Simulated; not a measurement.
## The energy per atom of alpha-Ga (Cmce)

A reference phase for chemical potentials: alpha-Ga (Cmce).

Method: plane-wave PAW DFT, LDA; relaxation of a reference phase for chemical potentials; PAW set soft_1.

## Step 1: The structure

Symmetry: Cmce, No. 64, orthorhombic system. The conventional cell has a = 4.523 Å, b = 7.661 Å, c = 4.524 Å, α = 90.00°, β = 90.00°, γ = 90.00°. Ga has 5 Ga at 2.48 to 2.73 Å nearest.

Structure file:

```cif
data_structure
_symmetry_space_group_name_H-M 'P 1'
_symmetry_Int_Tables_number 1
_cell_length_a 4.4483
_cell_length_b 4.4483
_cell_length_c 4.5240
_cell_angle_alpha 90.000
_cell_angle_beta 90.000
_cell_angle_gamma 118.885
_cell_volume 78.38
loop_
_atom_site_label
_atom_site_type_symbol
_atom_site_fract_x
_atom_site_fract_y
_atom_site_fract_z
_atom_site_occupancy
Ga1 Ga 0.84510 0.15490 0.08100 1
Ga2 Ga 0.65490 0.34510 0.58100 1
Ga3 Ga 0.15490 0.84510 0.91900 1
Ga4 Ga 0.34510 0.65490 0.41900 1
```

## Step 2: Reference phase

Cell and atoms are relaxed together, until forces and stress fall under their thresholds.

File lda/input.yaml:

```yaml
crystal:
  lattice:
    - [2.2615, -3.8305, 0.0]
    - [2.2615, 3.8305, 0.0]
    - [0.0, 0.0, 4.524]
  atoms:
    - { symbol: Ga, position: [0.8451, 0.1549, 0.081] }
    - { symbol: Ga, position: [0.6549, 0.3451, 0.581] }
    - { symbol: Ga, position: [0.1549, 0.8451, 0.919] }
    - { symbol: Ga, position: [0.3451, 0.6549, 0.419] }
basis:
  ecutwfc: 420
  xc_grid: 2
hamiltonian:
  xc: lda
  pseudopotentials: { kind: paw, paw: { folder: soft_1 }, xc_functional: pbe }
kpoints:
  mp_grid: { grid: [10, 10, 9] }
scf:
  occupations: { method: fermi_dirac, width: 0.05 }
  max_iter: 150
output:
  forces: true
  stress: true
relax:
  f_tol: 0.01
  max_steps: 60
  cell: {}
checkpoint:
  write: "../lda.run"
  compress: false
  write_wavefunctions: false
  write_every: 100000
```

On the command line:

```sh
> dft run input.yaml --threads 2 --pin off --max-ram 7536MiB --backend cpu --events-out ev --progress --plain --runs-dir out
```

Numbers of over 12 decimals in the logs are rounded to 6 here.

The log of the run:

```text
[... repeated set-up lines and file paths are left out, and long positions are rounded to six places ...]
Engine: dft, aarch64-unknown-linux-gnu
Pseudopotentials: kind: paw
Pseudopotential: Ga, paw, valence charge 13, recommended cutoff 420 eV (normal), soft_1/Ga.paw
Functional definition: SPW92
  exchange = slater_x
  correlation = pw_c
Crystal: 4 atoms, lattice volume = 78.380 Å³
Basis set: ecut = 420 eV, 1517 PW (Γ), exchange–correlation on 60×60×64 points (8 copies of the dense FFT grid, shifted against one another)
Bands: 32, of which v1, the nominal top of the filled ones, is band 26 counted from 1 (25 counted from 0)
Symmetry: 8 space group operations
Space group: Cmce (ITA 64), of the structure as read, at distance tolerance 4.3e-5 Å
k-points: 155 of 900
Non-local potential: Ga, projectors of the file, l = 0: 2, l = 1: 2, l = 2: 3, l = 3: 1
PAW form: soft (Blöchl's): semilocal exchange-correlation on the pseudo side does not see the compensation charge
PAW frozen core: Ga, regenerated for the run's functional, and the local potential with it (the file was generated under x = pbe(κ = 0.804, μ = 0.219515), c = pbe(β = 0.066725))
PAW one-centre angular grid: Ga, 590 points (default); XC on 64 Gauss nodes
Initial density: superposition of atomic densities (chi_scale 0.1, normalization cell)
Initial wavefunctions: pseudopotential atomic-orbital guess
Functional: x = slater, c = lda
SCF iter   1: F=—  HF=-14827.949785 eV  |F-HF|=—  |Δ(HF+E_count)|=         —  Δρ=2.67e-2  dr2=3.96e-1  ethr=3.10e-3  ⟨swp⟩=5.9  Hψ=18176  notcnv=0  defer=4
preconditioner: auto → Kerker (q_TF=auto, 2.548 Å⁻¹)  [metal: Δε(μ)=0.038 eV  Ē_g=15.638 eV  σ=0.050 eV  W_gap=0.19  n_scr=20 (ndim 8)  ℏωp=30.2 eV  f_vac=0.000  D(μ)=0.93/eV (n_scr^D=2)]
SCF iter   2: F=—  HF=-14827.879761 eV  |F-HF|=—  |Δ(HF+E_count)|=   7.00e-2  Δρ=1.86e-2  dr2=1.56e-1  ethr=7.62e-4  ⟨swp⟩=2.2  Hψ=10909  notcnv=0  defer=126
SCF iter   3: F=—  HF=-14827.885695 eV  |F-HF|=—  |Δ(HF+E_count)|=   5.93e-3  Δρ=6.98e-3  dr2=3.52e-2  ethr=2.99e-4  ⟨swp⟩=2.9  Hψ=9332  notcnv=0  defer=126
SCF iter   4: F=—  HF=-14827.876118 eV  |F-HF|=—  |Δ(HF+E_count)|=   9.58e-3  Δρ=1.74e-3  dr2=4.17e-3  ethr=6.77e-5  ⟨swp⟩=2.0  Hψ=9668  notcnv=0  defer=126
SCF iter   5: F=—  HF=-14827.875306 eV  |F-HF|=—  |Δ(HF+E_count)|=   8.12e-4  Δρ=7.20e-4  dr2=3.62e-4  ethr=8.02e-6  ⟨swp⟩=2.0  Hψ=8870  notcnv=0  defer=126
SCF iter   6: F=—  HF=-14827.875255 eV  |F-HF|=—  |Δ(HF+E_count)|=   5.08e-5  Δρ=2.01e-4  dr2=2.64e-5  ethr=6.97e-7  ⟨swp⟩=2.0  Hψ=8730  notcnv=0  defer=126
SCF iter   7: F=—  HF=-14827.875250 eV  |F-HF|=—  |Δ(HF+E_count)|=   5.37e-6  Δρ=5.05e-5  dr2=1.02e-6  ethr=5.08e-8  ⟨swp⟩=2.0  Hψ=8878  notcnv=0  defer=126
SCF iter   8: F=-14827.875250 eV  HF=-14827.875251 eV  |F-HF|=1.08e-7  |Δ(HF+E_count)|=   8.40e-7  Δρ=1.22e-5  dr2=8.02e-8  ethr=1.92e-10  ⟨swp⟩=2.5  Hψ=19498  notcnv=0
SCF 1 converged in 8 iterations: F = -14827.875250 eV  dr2 = 8.02e-8
  greatest PAW one-centre occupation: 0.995 electrons in one spin orbital (limit 2), on the Ga atom at site 3 (counted from 0), in its partial waves of l = 2
relax step   1: F+E_penalty+E_count = -14827.87525047 eV  Δ(F+E_penalty+E_count) = +0.000e0 eV  max|allowed force component| = 1.622e-1 eV/Å  Δτ_max = 0.0000 Å  P = -3.662 GPa  Ω = 78.380 Å³  (8 SCF iters, dr2 threshold 1.00e-7 eV, accepted)
[... the SCF cycles and remarks between the steps are left out from here to the last step ...]
relax step   2: F+E_penalty+E_count = -14827.93866083 eV  Δ(F+E_penalty+E_count) = -6.341e-2 eV  max|allowed force component| = 6.230e-2 eV/Å  Δτ_max = 0.0149 Å  P = -0.449 GPa  Ω = 74.001 Å³  energy of the carried Pulay correction = +6.204e-4 eV  (6 SCF iters, dr2 threshold 4.00e-7 eV, accepted)
relax step   3: F+E_penalty+E_count = -14827.94046144 eV  Δ(F+E_penalty+E_count) = -1.801e-3 eV  max|allowed force component| = 1.593e-2 eV/Å  Δτ_max = 0.0067 Å  P = +0.064 GPa  Ω = 73.391 Å³  energy of the carried Pulay correction = +7.097e-4 eV  (5 SCF iters, dr2 threshold 4.00e-7 eV, accepted)
relax step   4: F+E_penalty+E_count = -14827.94068274 eV  Δ(F+E_penalty+E_count) = -2.213e-4 eV  max|allowed force component| = 8.299e-3 eV/Å  Δτ_max = 0.0047 Å  P = +0.028 GPa  Ω = 73.427 Å³  energy of the carried Pulay correction = +7.045e-4 eV  (5 SCF iters, dr2 threshold 1.59e-8 eV, accepted)
relax step   5: F+E_penalty+E_count = -14827.94071286 eV  Δ(F+E_penalty+E_count) = -3.012e-5 eV  max|allowed force component| = 2.923e-3 eV/Å  Δτ_max = 0.0037 Å  P = -0.012 GPa  Ω = 73.461 Å³  energy of the carried Pulay correction = +6.994e-4 eV  (4 SCF iters, dr2 threshold 1.83e-8 eV, accepted)
relax step   6: F+E_penalty+E_count = -14827.94073564 eV  Δ(F+E_penalty+E_count) = -2.277e-5 eV  max|allowed force component| = 1.608e-3 eV/Å  Δτ_max = 0.0009 Å  P = +0.002 GPa  Ω = 73.454 Å³  energy of the carried Pulay correction = +7.005e-4 eV  (4 SCF iters, dr2 threshold 1.65e-8 eV, accepted)
Basis set: ecut = 420 eV, 1477 PW (Γ), exchange–correlation on 60×60×60 points (8 copies of the dense FFT grid, shifted against one another)
Initial wavefunctions: pseudopotential atomic-orbital guess (no wavefunctions were taken with the density)
iter 1 solved again at ethr=2.33e-7 eV; its pass at ethr=3.10e-3 eV (dr2=1.21e-4 eV) is discarded
SCF iter   1: F=—  HF=-14827.939984 eV  |F-HF|=—  |Δ(HF+E_count)|=         —  Δρ=7.04e-5  dr2=1.28e-6  ethr=2.33e-7  ⟨swp⟩=2.6  Hψ=29041  notcnv=0
SCF iter   2: F=—  HF=-14827.939983 eV  |F-HF|=—  |Δ(HF+E_count)|=   4.87e-7  Δρ=7.92e-5  dr2=2.04e-6  ethr=2.46e-9  ⟨swp⟩=2.0  Hψ=9039  notcnv=0
SCF iter   3: F=—  HF=-14827.939983 eV  |F-HF|=—  |Δ(HF+E_count)|=   2.56e-7  Δρ=1.92e-5  dr2=1.42e-7  ethr=2.46e-9  ⟨swp⟩=2.1  Hψ=8232  notcnv=0
SCF iter   4: F=—  HF=-14827.939983 eV  |F-HF|=—  |Δ(HF+E_count)|=   2.79e-7  Δρ=4.33e-6  dr2=1.09e-8  ethr=2.74e-10  ⟨swp⟩=2.0  Hψ=8415  notcnv=0
SCF iter   5: F=—  HF=-14827.939983 eV  |F-HF|=—  |Δ(HF+E_count)|=   2.37e-8  Δρ=9.18e-7  dr2=8.27e-10  ethr=2.09e-11  ⟨swp⟩=2.0  Hψ=8998  notcnv=0
SCF iter   6: F=—  HF=-14827.939983 eV  |F-HF|=—  |Δ(HF+E_count)|=  1.89e-10  Δρ=2.39e-7  dr2=6.87e-11  ethr=1.59e-12  ⟨swp⟩=2.0  Hψ=8980  notcnv=0
SCF iter   7: F=-14827.939983 eV  HF=-14827.939983 eV  |F-HF|=0.00e0  |Δ(HF+E_count)|=  1.82e-11  Δρ=6.28e-8  dr2=4.20e-12  ethr=1.00e-12  ⟨swp⟩=4.0  Hψ=17615  notcnv=0
SCF 7 converged in 7 iterations: F = -14827.939983 eV  dr2 = 4.20e-12
relax step   7: F+E_penalty+E_count = -14827.93998288 eV  Δ(F+E_penalty+E_count) = +7.528e-4 eV  max|allowed force component| = 1.572e-3 eV/Å  Δτ_max = 0.0000 Å  P = +0.003 GPa  Ω = 73.454 Å³  stress off target by 8.62e-3 GPa  SCF on the basis re-selected at this cell (its energy is not comparable with the rows above)  (7 SCF iters)
basis re-selected at this cell: Δ(F+E_penalty+E_count) = +7.528e-4 eV, ΔP = +0.001 GPa vs the last step (what re-selecting the basis moved, of the pressure what is left beyond the Pulay correction that the steps carried, after the strain that the cell walked [...]
SCF converged after 7 iterations
Free energy (F): -14827.939983 eV
Harris-Foulkes:  -14827.939983 eV  (|F-HF|=0.00e0)
Internal energy: -14827.933272 eV  (E = F + TS)
E sigma→0 (E₀):  -14827.936627 eV
Entropy (-TS):   -0.006711 eV (-1.678 meV/atom)
Fermi energy:    9.507439 eV
--- Per-component energies (eV) ---
  E_band       = -161.841400
  E_kinetic    = 451.036350
  E_local      = -5344.893955  (includes V_loc(G=0)·N_el)
  E_nonlocal   = -375.146279
  E_hartree    = 3475.261144
  E_xc         = -255.867229
  E_vxc        = -229.930830  (∫ρ·V_xc dr)
  E_paw        = -7647.202566  (= ΣΔE_a)
  E_vpaw       = -1613.428028  (= ΣTr[D̂ρ^β])
  E_aug_tail   = -0.000946  (compensation charges beyond the density's cutoff)
  E_ewald      = -5138.033716
  E_core_change = 6.913925  (= ΣΔE_core)
  E_smearing   = -0.006711  (= −TS)
  E_closure    = 0.000000  (closes the sum)
  Σ components = -14827.939983   (vs F -14827.939983, Δ=0.00e0)
--- Forces (eV/Å), atoms counted from 1 ---
  atom   1  Ga     0.00000000    -0.00157159    -0.00084210
  atom   2  Ga    -0.00000000     0.00157159    -0.00084210
  atom   3  Ga    -0.00000000     0.00157159     0.00084210
  atom   4  Ga     0.00000000    -0.00157159     0.00084210
  max |Σ_I F_I| component: 3.47e-18 eV/Å
--- Stress (GPa, compression-positive) ---
        0.002003       0.000000       0.000000
        0.000000       0.008618       0.000000
        0.000000       0.000000      -0.001481
  P = ⅓ Tr σ = 0.0030 GPa (0.030 kbar)
--- Relaxed structure (6 steps of the walk, 6 accepted, 1 SCFs on fresh bases) ---
  F+E_penalty+E_count = -14827.93998288 eV   max|allowed force component| = 1.572e-3 eV/Å   (the final SCF, on the basis selected at the relaxed cell)
  cell:  # Å, volume = 73.4543 Å³
    - [2.212423, -3.744119, 0]
    - [2.212423, 3.744119, 0]
    - [0, 0, 4.433733]
  atoms:
    - { symbol: Ga, position: [0.844075, 0.155925, 0.084917] }
    - { symbol: Ga, position: [0.655925, 0.344075, 0.584917] }
    - { symbol: Ga, position: [0.155925, 0.844075, 0.915083] }
    - { symbol: Ga, position: [0.344075, 0.655925, 0.415083] }
```

Run time: 1.7 min. Hardware: 2 threads of Arm Neoverse V2, shared host; peak memory 0.55 GiB; 2.1 min of CPU time.

The steps of the relaxation:

```csv
step,energy less that of the first step (eV),largest force component (eV/Å),pressure (GPa),volume (Å³)
1,0.0000,0.1622,-3.66,78.38
2,-0.0634,0.0623,-0.45,74.00
3,-0.0652,0.0159,0.06,73.39
4,-0.0654,0.0083,0.03,73.43
5,-0.0655,0.0029,-0.01,73.46
6,-0.0655,0.0016,0.00,73.45
7*,-0.0647,0.0016,0.00,73.45
```

Relaxation steps marked * repeat the geometry before them on a plane-wave basis chosen anew for their cell, so energy and pressure can jump there.

The run keeps the 8 symmetry operations that it works with, so distortions that break them were not tested.

```csv
"conventional cell, symmetrised",before,after,change
a (Å),4.523,4.425,-2.2 %
b (Å),7.661,7.488,-2.3 %
c (Å),4.524,4.434,-2.0 %
volume (Å³/atom),19.59,18.36,-6.3 %
```

The atoms that moved most (Å, as changes of fractional coordinates times the final cell):

```csv
atom,dx,dy,dz,length
Ga4,0.000,0.008,-0.017,0.019
Ga1,0.000,0.008,0.017,0.019
Ga2,0.000,-0.008,0.017,0.019
Ga3,0.000,-0.008,-0.017,0.019
```

Final coordinates:

```
Ga
1.0
     2.21242   -3.74412    0.00000
     2.21242    3.74412    0.00000
     0.00000    0.00000    4.43373
Ga
4
Direct
  0.84407 0.15593 0.08492
  0.65593 0.34407 0.58492
  0.15593 0.84407 0.91508
  0.34407 0.65593 0.41508
```

Numbers from this step:

| Item | Value |
| --- | --- |
| energy per atom on the program's zero | -3706.9842 eV |

The relaxation ends with a largest force component of 0.0016 eV/Å and a pressure of 0.00 GPa.

## Step 3: Summary of results

```
volume per atom, start and end   : 19.59 and 18.36 Å³
cell vectors at the end, lengths : 4.349, 4.349, 4.434 Å
```

What this shows: The cell shrank by 6.3 % in volume. First to last step the energy falls by 0.065 eV, across changes of basis; the largest move, 0.019 Å, is that of Ga4 and 3 other atoms alike. The energy per atom is on the program's own zero and has a meaning only in differences between runs alike.

[Logs are printed without paths, hosts, clocks, repeated set-up lines and the standing remarks that a program may print on its own settings, such as how far it seeks lower states.]

[Elemental Th, Pa, Ac and Ra were run at their measured lattice, without relaxation.]

[Hosts, paths, dates, database ids (printed as entryN), source tags and the programs' standing remarks are cut or masked in the printed files.]
